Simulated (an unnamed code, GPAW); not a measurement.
## Dielectric function and optical constants of ZnH2S2 (model structure)

Wanted: where ZnH2S2 (model structure) starts to absorb, how strongly, and its refractive index. The structure is a model built here, which may or may not match a known phase. It was built so: All Mg replaced by Zn and O replaced by S in the C2/m structure of MgH2O2. The cell is first relaxed with the unnamed code.

Main program and level: GPAW 26.7.0; DFT, revPBE, plane-wave PAW (GPAW data sets), scalar-relativistic, RPA, optical limit.

## (1) Starting point

Symmetry: C2/m, No. 12, monoclinic system. The conventional cell has a = 6.317 Å, b = 3.647 Å, c = 5.537 Å, α = 90.00°, β = 90.00°, γ = 90.00°. Nearest to Zn lie 6 S at 2.43 Å. Nearest to S lie 1 H at 1.11 Å and 3 Zn at 2.43 Å. Nearest to H lie 1 S at 1.11 Å. All Mg replaced by Zn and O replaced by S in the C2/m structure of MgH2O2. Farther neighbours and most contacts between anions are not listed.

## (2) Relaxation

The structure was built or cut out here, so it is relaxed before any spectrum is computed.

This step: DFT, revPBE, plane-wave PAW, default files, scalar-relativistic, relaxation (unnamed code).

Input file input.yaml:

```yaml
crystal:
  lattice:
    - [3.15837862, -1.82349075, 0.0]
    - [3.15837862, 1.82349075, 0.0]
    - [0.0, 0.0, 5.53650716]
  atoms:
    - { symbol: Zn, position: [0.0, 0.0, 0.0] }
    - { symbol: S, position: [0.6667, 0.6667, 0.2187] }
    - { symbol: S, position: [0.3333, 0.3333, 0.7813] }
    - { symbol: H, position: [0.6384, 0.6384, 0.4161] }
    - { symbol: H, position: [0.3616, 0.3616, 0.5839] }
kpoints:
  mp_grid: { grid: [7, 7, 4] }
scf:
  occupations: { method: fermi_dirac, width: 0.05 }
hamiltonian:
  xc: revpbe
output:
  forces: true
  stress: true
relax:
  f_tol: 0.02
  max_steps: 50
  cell: {}
```

Launch:

```bash
dft run input.yaml --threads 1 --pin off --max-ram 4096MiB --backend cpu --events-out ev --progress --plain --runs-dir out
```

Numbers of over 12 decimals in the logs are rounded to 6 here.

Output:

```text
Engine: dft, x86_64-unknown-linux-gnu
Pseudopotentials: kind: paw
Pseudopotential: Zn, paw, valence charge 12, recommended cutoff 420 eV (normal), Zn.paw
Pseudopotential: S, paw, valence charge 6, recommended cutoff 420 eV (normal), S.paw
Pseudopotential: H, paw, valence charge 1, recommended cutoff 420 eV (normal), H.paw
Functional definition: revPBE
  parameter kappa = 1.245
  parameter beta = 0.066725
  exchange = pbe_x(kappa = kappa, mu = beta*pi^2/3)
  correlation = pbe_c(beta = beta)
Crystal: 5 atoms, lattice volume = 63.773 Å³
Basis set: ecut = 420 eV, 1231 PW (Γ), exchange–correlation on 50×50×80 points (8 copies of the dense FFT grid, shifted against one another)
Bands: 18, of which v1, the nominal top of the filled ones, is band 13 counted from 1 (12 counted from 0)
Symmetry: 4 space group operations
Space group: C2/m (ITA 12), of the structure as read, at distance tolerance 4.0e-5 Å
k-points: 60 of 196
Non-local potential: Zn, projectors of the file, l = 0: 2, l = 1: 2, l = 2: 3, l = 3: 1
Non-local potential: S, projectors of the file, l = 0: 2, l = 1: 2, l = 2: 2
Non-local potential: H, projectors of the file, l = 0: 2, l = 1: 1
PAW form: soft (Blöchl's): semilocal exchange-correlation on the pseudo side does not see the compensation charge
PAW frozen core: Zn, regenerated for the run's functional, and the local potential with it (the file was generated under x = pbe(κ = 0.804, μ = 0.219515), c = pbe(β = 0.066725))
PAW frozen core: S, regenerated for the run's functional, and the local potential with it (the file was generated under x = pbe(κ = 0.804, μ = 0.219515), c = pbe(β = 0.066725))
PAW one-centre angular grid: Zn, 590 points (default); XC on 64 Gauss nodes
PAW one-centre angular grid: S, 110 points (default); XC on 64 Gauss nodes
PAW one-centre angular grid: H, 110 points (default); XC on 64 Gauss nodes
Initial density: superposition of atomic densities (neutral atoms: chi_scale 0, normalization atom), corrected by the library's trained network
Initial wavefunctions: pseudopotential atomic-orbital guess
Functional: x = revpbe(κ = 1.245, μ = 0.219515), c = pbe(β = 0.066725)
SCF iter   1: F=—  HF=-5162.323286 eV  |F-HF|=—  |Δ(HF+E_count)|=         —  Δρ=2.92e-3  dr2=3.51e-3  ethr=1.77e-3  ⟨swp⟩=5.9  Hψ=6147  notcnv=0
preconditioner: auto → Resta (q_TF=auto, 2.349 Å⁻¹)  ε∞=4.7  [insulator: Δε(μ)=2.979 eV  Ē_g=12.259 eV  σ=0.050 eV  W_gap=1.00  n_scr=22 (ndim 8)  ℏωp=23.7 eV  f_vac=0.027  D(μ)=0.00/eV (n_scr^D=0)  ε∞_Penn≈4.7]
SCF iter   2: F=—  HF=-5162.317127 eV  |F-HF|=—  |Δ(HF+E_count)|=   6.16e-3  Δρ=1.63e-3  dr2=1.08e-3  ethr=1.35e-5  ⟨swp⟩=2.3  Hψ=2110  notcnv=0  defer=1
SCF iter   3: F=—  HF=-5162.317386 eV  |F-HF|=—  |Δ(HF+E_count)|=   2.59e-4  Δρ=3.36e-4  dr2=9.59e-5  ethr=4.14e-6  ⟨swp⟩=2.0  Hψ=1742  notcnv=0  defer=1
SCF iter   4: F=—  HF=-5162.317430 eV  |F-HF|=—  |Δ(HF+E_count)|=   4.34e-5  Δρ=2.38e-4  dr2=2.93e-5  ethr=3.69e-7  ⟨swp⟩=2.0  Hψ=1649  notcnv=0  defer=1
SCF iter   5: F=—  HF=-5162.317439 eV  |F-HF|=—  |Δ(HF+E_count)|=   9.39e-6  Δρ=1.15e-4  dr2=5.98e-6  ethr=1.13e-7  ⟨swp⟩=2.0  Hψ=1665  notcnv=0  defer=1
SCF iter   6: F=—  HF=-5162.317439 eV  |F-HF|=—  |Δ(HF+E_count)|=   4.03e-7  Δρ=5.47e-5  dr2=1.59e-6  ethr=2.30e-8  ⟨swp⟩=2.0  Hψ=1591  notcnv=0  defer=1
SCF iter   7: F=—  HF=-5162.317441 eV  |F-HF|=—  |Δ(HF+E_count)|=   1.16e-6  Δρ=2.24e-5  dr2=2.39e-7  ethr=6.10e-9  ⟨swp⟩=2.0  Hψ=1745  notcnv=0  defer=1
SCF iter   8: F=-5162.317441 eV  HF=-5162.317441 eV  |F-HF|=1.20e-8  |Δ(HF+E_count)|=   3.00e-7  Δρ=3.36e-6  dr2=7.62e-9  ethr=3.85e-10  ⟨swp⟩=5.0  Hψ=4177  notcnv=0
SCF 1 converged in 8 iterations: F = -5162.317441 eV  dr2 = 7.62e-9
  greatest PAW one-centre occupation: 0.989 electrons in one spin orbital (limit 2), on the Zn atom at site 0 (counted from 0), in its partial waves of l = 2
relax step   1: F+E_penalty+E_count = -5162.31744096 eV  Δ(F+E_penalty+E_count) = +0.000e0 eV  max|allowed force component| = 1.156e1 eV/Å  Δτ_max = 0.0000 Å  P = +33.363 GPa  Ω = 63.773 Å³  (8 SCF iters, dr2 threshold 1.00e-7 eV, accepted)
Crystal: 5 atoms, lattice volume = 71.600 Å³
Basis set: ecut = 420 eV, 1411 PW (Γ), exchange–correlation on 50×50×80 points (8 copies of the dense FFT grid, shifted against one another)
Initial density: handed on by an earlier stage of this run
Initial wavefunctions: those handed on with the density
iter 1 solved again at ethr=1.05e-3 eV; its pass at ethr=3.10e-3 eV (dr2=2.74e-1 eV) is discarded
SCF iter   1: F=—  HF=-5164.644413 eV  |F-HF|=—  |Δ(HF+E_count)|=         —  Δρ=2.33e-2  dr2=2.75e-1  ethr=1.05e-3  ⟨swp⟩=1.0  Hψ=8128  notcnv=0
preconditioner: auto → Resta (q_TF=auto, 2.304 Å⁻¹)  ε∞=4.7  [insulator: Δε(μ)=2.942 eV  Ē_g=11.650 eV  σ=0.050 eV  W_gap=1.00  n_scr=22 (ndim 8)  ℏωp=22.4 eV  f_vac=0.074  D(μ)=0.00/eV (n_scr^D=0)  ε∞_Penn≈4.7]
SCF iter   2: F=—  HF=-5164.576217 eV  |F-HF|=—  |Δ(HF+E_count)|=   6.82e-2  Δρ=1.15e-2  dr2=6.45e-2  ethr=1.05e-3  ⟨swp⟩=2.2  Hψ=1523  notcnv=0
SCF iter   3: F=—  HF=-5164.563913 eV  |F-HF|=—  |Δ(HF+E_count)|=   1.23e-2  Δρ=1.42e-3  dr2=3.64e-3  ethr=2.48e-4  ⟨swp⟩=2.1  Hψ=2144  notcnv=0  defer=1
SCF iter   4: F=—  HF=-5164.565366 eV  |F-HF|=—  |Δ(HF+E_count)|=   1.45e-3  Δρ=1.51e-3  dr2=1.16e-3  ethr=1.40e-5  ⟨swp⟩=2.0  Hψ=2165  notcnv=0  defer=8
SCF iter   5: F=—  HF=-5164.565023 eV  |F-HF|=—  |Δ(HF+E_count)|=   3.43e-4  Δρ=4.53e-4  dr2=1.70e-4  ethr=4.48e-6  ⟨swp⟩=2.0  Hψ=1952  notcnv=0  defer=8
SCF iter   6: F=—  HF=-5164.565108 eV  |F-HF|=—  |Δ(HF+E_count)|=   8.51e-5  Δρ=1.65e-4  dr2=2.80e-5  ethr=6.52e-7  ⟨swp⟩=2.0  Hψ=1929  notcnv=0  defer=8
SCF iter   7: F=—  HF=-5164.565164 eV  |F-HF|=—  |Δ(HF+E_count)|=   5.57e-5  Δρ=4.68e-5  dr2=2.52e-6  ethr=1.08e-7  ⟨swp⟩=2.0  Hψ=1758  notcnv=0  defer=8
SCF iter   8: F=-5164.565175 eV  HF=-5164.565174 eV  |F-HF|=4.45e-7  |Δ(HF+E_count)|=   1.06e-5  Δρ=1.27e-5  dr2=2.00e-7  ethr=1.92e-9  ⟨swp⟩=5.5  Hψ=4446  notcnv=0
SCF 2 converged in 8 iterations: F = -5164.565175 eV  dr2 = 2.00e-7
relax step   2: F+E_penalty+E_count = -5164.56517490 eV  Δ(F+E_penalty+E_count) = -2.248e0 eV  max|allowed force component| = 3.990e0 eV/Å  Δτ_max = 0.0683 Å  P = +12.911 GPa  Ω = 71.600 Å³  energy of the carried Pulay correction = -7.539e-3 eV  (8 SCF iters, dr2 threshold 5.00e-7 eV, accepted)
Crystal: 5 atoms, lattice volume = 78.042 Å³
Basis set: ecut = 420 eV, 1533 PW (Γ), exchange–correlation on 50×50×80 points (8 copies of the dense FFT grid, shifted against one another)
iter 1 solved again at ethr=8.14e-4 eV; its pass at ethr=3.10e-3 eV (dr2=2.12e-1 eV) is discarded
[...]
relax step  24: F+E_penalty+E_count = -5165.23741821 eV  Δ(F+E_penalty+E_count) = -2.615e-5 eV  max|allowed force component| = 8.107e-3 eV/Å  Δτ_max = 0.0148 Å  P = -0.034 GPa  Ω = 106.206 Å³  energy of the carried Pulay correction = -4.085e-3 eV  (10 SCF iters, accepted)
relax step  25: F+E_penalty+E_count = -5165.23700561 eV  Δ(F+E_penalty+E_count) = +4.126e-4 eV  max|allowed force component| = 1.191e-2 eV/Å  Δτ_max = 0.0448 Å  P = +0.025 GPa  Ω = 107.234 Å³  energy of the carried Pulay correction = -4.660e-3 eV  (8 SCF iters, dr2 threshold 8.97e-9 eV, accepted)
relax step  26: F+E_penalty+E_count = -5165.23724250 eV  Δ(F+E_penalty+E_count) = -2.369e-4 eV  max|allowed force component| = 1.344e-2 eV/Å  Δτ_max = 0.0141 Å  P = -0.018 GPa  Ω = 106.964 Å³  energy of the carried Pulay correction = -4.506e-3 eV  (7 SCF iters, dr2 threshold 1.02e-8 eV, accepted)
relax step  27: F+E_penalty+E_count = -5165.23742489 eV  Δ(F+E_penalty+E_count) = -1.824e-4 eV  max|allowed force component| = 3.884e-3 eV/Å  Δτ_max = 0.0092 Å  P = -0.009 GPa  Ω = 106.705 Å³  energy of the carried Pulay correction = -4.355e-3 eV  (9 SCF iters, accepted)
relax step  28: F+E_penalty+E_count = -5165.23777657 eV  Δ(F+E_penalty+E_count) = -3.517e-4 eV  max|allowed force component| = 1.106e-2 eV/Å  Δτ_max = 0.0123 Å  P = +0.070 GPa  Ω = 106.074 Å³  energy of the carried Pulay correction = -3.994e-3 eV  (9 SCF iters, rejected (line search))
relax step  29: F+E_penalty+E_count = -5165.23760992 eV  Δ(F+E_penalty+E_count) = -1.850e-4 eV  max|allowed force component| = 6.392e-3 eV/Å  Δτ_max = 0.0076 Å  P = +0.011 GPa  Ω = 106.481 Å³  energy of the carried Pulay correction = -4.227e-3 eV  (9 SCF iters, accepted)
relax step  30: F+E_penalty+E_count = -5165.23807865 eV  Δ(F+E_penalty+E_count) = -4.687e-4 eV  max|allowed force component| = 2.840e-2 eV/Å  Δτ_max = 0.0258 Å  P = +0.078 GPa  Ω = 105.746 Å³  energy of the carried Pulay correction = -3.817e-3 eV  (10 SCF iters, accepted)
relax step  31: F+E_penalty+E_count = -5165.23803082 eV  Δ(F+E_penalty+E_count) = +4.784e-5 eV  max|allowed force component| = 1.470e-2 eV/Å  Δτ_max = 0.0230 Å  P = +0.057 GPa  Ω = 105.980 Å³  energy of the carried Pulay correction = -3.951e-3 eV  (6 SCF iters, dr2 threshold 6.89e-8 eV, accepted)
relax step  32: F+E_penalty+E_count = -5165.23798367 eV  Δ(F+E_penalty+E_count) = +4.714e-5 eV  max|allowed force component| = 8.312e-3 eV/Å  Δτ_max = 0.0009 Å  P = +0.017 GPa  Ω = 106.114 Å³  energy of the carried Pulay correction = -4.032e-3 eV  (5 SCF iters, dr2 threshold 1.58e-8 eV, accepted)
Basis set: ecut = 420 eV, 2089 PW (Γ), exchange–correlation on 54×54×108 points (8 copies of the dense FFT grid, shifted against one another)
iter 1 solved again at ethr=5.57e-7 eV; its pass at ethr=3.10e-3 eV (dr2=1.45e-4 eV) is discarded
SCF iter   1: F=—  HF=-5165.231469 eV  |F-HF|=—  |Δ(HF+E_count)|=         —  Δρ=5.61e-4  dr2=6.91e-5  ethr=5.57e-7  ⟨swp⟩=3.0  Hψ=8780  notcnv=0
preconditioner: auto → Resta (q_TF=auto, 2.158 Å⁻¹)  ε∞=3.9  [insulator: Δε(μ)=2.054 eV  Ē_g=10.718 eV  σ=0.050 eV  W_gap=1.00  n_scr=22 (ndim 8)  ℏωp=18.4 eV  f_vac=0.276  D(μ)=0.00/eV (n_scr^D=0)  ε∞_Penn≈3.9]
SCF iter   2: F=—  HF=-5165.237498 eV  |F-HF|=—  |Δ(HF+E_count)|=   6.03e-3  Δρ=2.98e-4  dr2=1.06e-5  ethr=2.66e-7  ⟨swp⟩=2.9  Hψ=2299  notcnv=0
SCF iter   3: F=—  HF=-5165.240678 eV  |F-HF|=—  |Δ(HF+E_count)|=   3.18e-3  Δρ=1.39e-4  dr2=4.14e-6  ethr=4.07e-8  ⟨swp⟩=3.0  Hψ=2373  notcnv=0
SCF iter   4: F=—  HF=-5165.242054 eV  |F-HF|=—  |Δ(HF+E_count)|=   1.38e-3  Δρ=5.66e-5  dr2=2.49e-6  ethr=1.59e-8  ⟨swp⟩=2.8  Hψ=2286  notcnv=0
SCF iter   5: F=—  HF=-5165.242174 eV  |F-HF|=—  |Δ(HF+E_count)|=   1.19e-4  Δρ=1.62e-5  dr2=5.33e-7  ethr=9.57e-9  ⟨swp⟩=2.0  Hψ=1733  notcnv=0
SCF iter   6: F=—  HF=-5165.242189 eV  |F-HF|=—  |Δ(HF+E_count)|=   1.55e-5  Δρ=4.30e-6  dr2=7.67e-8  ethr=2.05e-9  ⟨swp⟩=2.1  Hψ=1674  notcnv=0
SCF iter   7: F=—  HF=-5165.242190 eV  |F-HF|=—  |Δ(HF+E_count)|=   5.44e-7  Δρ=6.37e-7  dr2=4.68e-10  ethr=2.95e-10  ⟨swp⟩=2.0  Hψ=1667  notcnv=0
SCF iter   8: F=—  HF=-5165.242190 eV  |F-HF|=—  |Δ(HF+E_count)|=  4.13e-10  Δρ=3.44e-7  dr2=5.49e-10  ethr=1.80e-12  ⟨swp⟩=2.1  Hψ=1864  notcnv=0
SCF iter   9: F=—  HF=-5165.242190 eV  |F-HF|=—  |Δ(HF+E_count)|=  8.48e-10  Δρ=1.29e-7  dr2=8.82e-11  ethr=1.80e-12  ⟨swp⟩=2.1  Hψ=1590  notcnv=0
SCF iter  10: F=-5165.242190 eV  HF=-5165.242190 eV  |F-HF|=2.73e-12  |Δ(HF+E_count)|=  3.00e-11  Δρ=2.66e-8  dr2=2.32e-12  ethr=1.00e-12  ⟨swp⟩=4.7  Hψ=3718  notcnv=0
SCF 33 converged in 10 iterations: F = -5165.242190 eV  dr2 = 2.32e-12
relax step  33: F+E_penalty+E_count = -5165.24218955 eV  Δ(F+E_penalty+E_count) = -4.206e-3 eV  max|allowed force component| = 7.638e-3 eV/Å  Δτ_max = 0.0000 Å  P = +0.011 GPa  Ω = 106.114 Å³  stress off target by 4.11e-2 GPa  SCF on the basis re-selected at this cell (its energy is not comparable with the rows above)  (10 SCF iters)
basis re-selected at this cell: Δ(F+E_penalty+E_count) = -4.206e-3 eV, ΔP = -0.006 GPa vs the last step (what re-selecting the basis moved, of the pressure what is left beyond the Pulay correction that the steps carried, after the strain that the cell walked since its last selection, with what the two solves' SCF thresholds leave and, on support functions, any second-order correction that the steps lacked; it is no measure of the basis error at this ecutwfc). The dense FFT grid was sized anew with the basis: this SCF ran on 27×27×54 points, the steps before it on 27×27×50, so part of this shift can come from that change (see relax.cell in the input reference). [rest of the remark cut]
SCF converged after 10 iterations
Free energy (F): -5165.242190 eV
Harris-Foulkes:  -5165.242190 eV  (|F-HF|=2.73e-12)
Internal energy: -5165.242190 eV  (E = F + TS)
E sigma→0 (E₀):  -5165.242190 eV
Fermi energy:    2.611612 eV
--- Per-component energies (eV) ---
  E_band       = -105.302516
  E_kinetic    = 369.398479
  E_local      = -3607.526923  (includes V_loc(G=0)·N_el)
  E_nonlocal   = 677.217367
  E_hartree    = 1558.000098
  E_xc         = -347.777219
  E_vxc        = -246.393579  (∫ρ·V_xc dr)
  E_paw        = -3041.804028  (= ΣΔE_a)
  E_vpaw       = -413.995350  (= ΣTr[D̂ρ^β])
  E_aug_tail   = -0.002793  (compensation charges beyond the density's cutoff)
  E_ewald      = -772.635237
  E_core_change = -0.111933  (= ΣΔE_core)
  E_smearing   = -0.000000  (= −TS)
  E_closure    = 0.000000  (closes the sum)
  Σ components = -5165.242190   (vs F -5165.242190, Δ=0.00e0)
--- Forces (eV/Å), atoms counted from 1 ---
  atom   1  Zn     0.00000000     0.00000000     0.00000000
  atom   2  S      0.00216797     0.00000000    -0.00763818
  atom   3  S     -0.00216797     0.00000000     0.00763818
  atom   4  H     -0.00074766     0.00000000     0.00669248
  atom   5  H      0.00074766    -0.00000000    -0.00669248
  max |Σ_I F_I| component: 4.34e-19 eV/Å
--- Stress (GPa, compression-positive) ---
        0.006660       0.000000      -0.007278
        0.000000      -0.013332      -0.000000
       -0.007278      -0.000000       0.039606
  P = ⅓ Tr σ = 0.0110 GPa (0.110 kbar)
--- Relaxed structure (30 steps of the walk, 28 accepted, 3 SCFs on fresh bases) ---
  F+E_penalty+E_count = -5165.24218955 eV   max|allowed force component| = 7.638e-3 eV/Å   (the final SCF, on the basis selected at the relaxed cell)
  cell:  # Å, volume = 106.1143 Å³
    - [3.538065, -1.918632, -0.047743]
    - [3.538065, 1.918632, -0.047743]
    - [-0.083692, 0, 7.817159]
  atoms:
    - { symbol: Zn, position: [1.3044567327538802e-19, 1.3044567327538802e-19, -1.879947149903266e-19] }
    - { symbol: S, position: [0.665140, 0.665140, 0.154475] }
    - { symbol: S, position: [0.334860, 0.334860, 0.845525] }
    - { symbol: H, position: [0.646994, 0.646994, 0.326571] }
    - { symbol: H, position: [0.353006, 0.353006, 0.673429] }
```

It took 4.3 min on 1 thread of Intel Xeon Platinum 8259CL at 2.50GHz (Skylake/Cascade Lake), shared host; peak memory 0.49 GiB.

The steps of the relaxation (22 of 33):

```tsv
step	energy less that of the first step (eV)	largest force component (eV/Å)	pressure (GPa)	volume (Å³)
1	0.0000	11.5588	33.36	63.77
3	-2.7880	0.2003	1.98	78.04
4	-2.8292	0.1330	1.51	80.45
6	-2.8615	0.0393	-0.12	86.71
7	-2.8619	0.0088	-0.01	86.77
9*	-2.8963	0.0139	0.34	86.87
10	-2.9035	0.0234	0.22	89.50
12	-2.9110	0.1503	-0.15	95.08
13	-2.9108	0.1046	0.23	98.46
15	-2.9117	0.0209	0.01	98.31
16	-2.9118	0.0015	0.00	98.20
18	-2.9207	0.0060	0.03	98.50
19	-2.9209	0.0605	0.14	101.63
21	-2.9201	0.0581	0.12	105.07
22	-2.9200	0.0396	0.00	105.82
24	-2.9200	0.0081	-0.03	106.21
25	-2.9196	0.0119	0.02	107.23
27	-2.9200	0.0039	-0.01	106.71
28	-2.9203	0.0111	0.07	106.07
30	-2.9206	0.0284	0.08	105.75
31	-2.9206	0.0147	0.06	105.98
33*	-2.9247	0.0076	0.01	106.11
```

Relaxation steps marked * repeat the geometry before them on a plane-wave basis chosen anew for their cell, so energy and pressure can jump there. Other such steps can lie between the rows shown. Relaxation steps 23, 28 were tried and not accepted.

The run keeps the 4 symmetry operations that it works with, so distortions that break them were not tested.

```tsv
cell as run	before	after	change
a (Å)	3.647	4.025	+10.4 %
b (Å)	3.647	4.025	+10.4 %
c (Å)	5.537	7.818	+41.2 %
α (°)	90.00	91.22	+1.4 %
β (°)	90.00	91.22	+1.4 %
γ (°)	60.00	56.94	-5.1 %
volume (Å³/atom)	12.75	21.22	+66.4 %
```

The atoms that moved most (Å, as changes of fractional coordinates times the final cell):

```tsv
atom	dx	dy	dz	length
H4	0.068	0.000	-0.701	0.704
H5	-0.068	0.000	0.701	0.704
S2	-0.006	0.000	-0.502	0.502
S3	0.006	0.000	0.502	0.502
```

The relaxed structure:

```cif
data_structure
_symmetry_space_group_name_H-M 'P 1'
_symmetry_Int_Tables_number 1
_cell_length_a 4.0251
_cell_length_b 4.0251
_cell_length_c 7.8176
_cell_angle_alpha 91.219
_cell_angle_beta 91.219
_cell_angle_gamma 56.936
_cell_volume 106.11
loop_
_atom_site_label
_atom_site_type_symbol
_atom_site_fract_x
_atom_site_fract_y
_atom_site_fract_z
_atom_site_occupancy
Zn1 Zn 0.00000 0.00000 0.00000 1
S2 S 0.66514 0.66514 0.15448 1
S3 S 0.33486 0.33486 0.84552 1
H4 H 0.64699 0.64699 0.32657 1
H5 H 0.35301 0.35301 0.67343 1
```

The relaxation ends with a largest force component of 0.0076 eV/Å and a pressure of 0.01 GPa.

(Part 1 of 3 ends here.)

[Machine, clock and banner lines and Python warnings are left out of the logs.]

[Logs are printed without paths, hosts, clocks, repeated set-up lines and the standing remarks that a program may print on its own settings, such as how far it seeks lower states.]

[Hosts, paths, dates, database ids (printed as entryN), source tags and the programs' standing remarks are cut or masked in the printed files.]
